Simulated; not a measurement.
Computed results, one entry a study.

**Quasi-harmonic thermodynamics of InP (F-43m)**

Symmetry: F-43m, No. 216, cubic system. The conventional cell has a = 5.907 Å, b = 5.907 Å, c = 5.907 Å, α = 90.00°, β = 90.00°, γ = 90.00°. In has 4 P at 2.56 Å nearest. Nearest to P lie 4 In at 2.56 Å. Farther neighbours are not listed.

```xyz
2
Lattice="0.0000 2.9534 2.9534 2.9534 0.0000 2.9534 2.9534 2.9534 0.0000" Properties=species:S:1:pos:R:3 pbc="T T T"
In    0.0000    0.0000    0.0000
P     1.4767    1.4767    1.4767
```

- method: DFT r2SCAN, scalar-relativistic, plane waves, PAW
- program: unnamed code
- settings of one run: cutoff 580 eV, 8×8×8 k-mesh, fixed occupations, search for lower states off, highest temperature 800 K, menu sort level, 4×4×4 q-mesh, PAW set soft 2
- cost: 4 runs, 41 min in all on 8 threads of Arm Neoverse V1, shared host (the runs of this entry)
- notes: The database entry behind the starting cell differs from later determinations by our own check (0.1 to 0.3 % short, probably kX units). The program’s warnings: phonon interpolation lacks quadrupole term and thermal expansion settings.
- settings of these figures: r2SCAN, 580 eV, k 8×8×8, q 4×4×4
- volume expansion coefficient at 298 K: 14.97 1e-6/K
- C_P at 298 K: 22.63 J/mol-atom/K
- entropy at 298 K: 31.81 J/mol-atom/K
- isothermal bulk modulus at 298 K: 65.58 GPa
- Grüneisen parameter at 298 K: 0.6792
- volume at 298 K: 25.92 Å³/atom
- principal linear expansion coefficients at 298 K: 4.991, 4.991, 4.991 1e-6/K

Near room temperature InP expands by 15.0 × 10⁻⁶/K in volume by r2SCAN, with C_P = 22.6 J/(mol K) per mole of atoms and B_T = 65.6 GPa. At low temperature the volume shrinks on warming, because modes with negative Grüneisen parameters outweigh the rest; the coefficient turns positive near 60 K.

[Logs are printed without paths, hosts, clocks, repeated set-up lines and the standing remarks that a program may print on its own settings, such as how far it seeks lower states.]

[Hosts, paths, dates, database ids (printed as entryN), source tags and the programs' standing remarks are cut or masked in the printed files.]

[A step with changed settings may run another functional than the one named; its input shows which.]
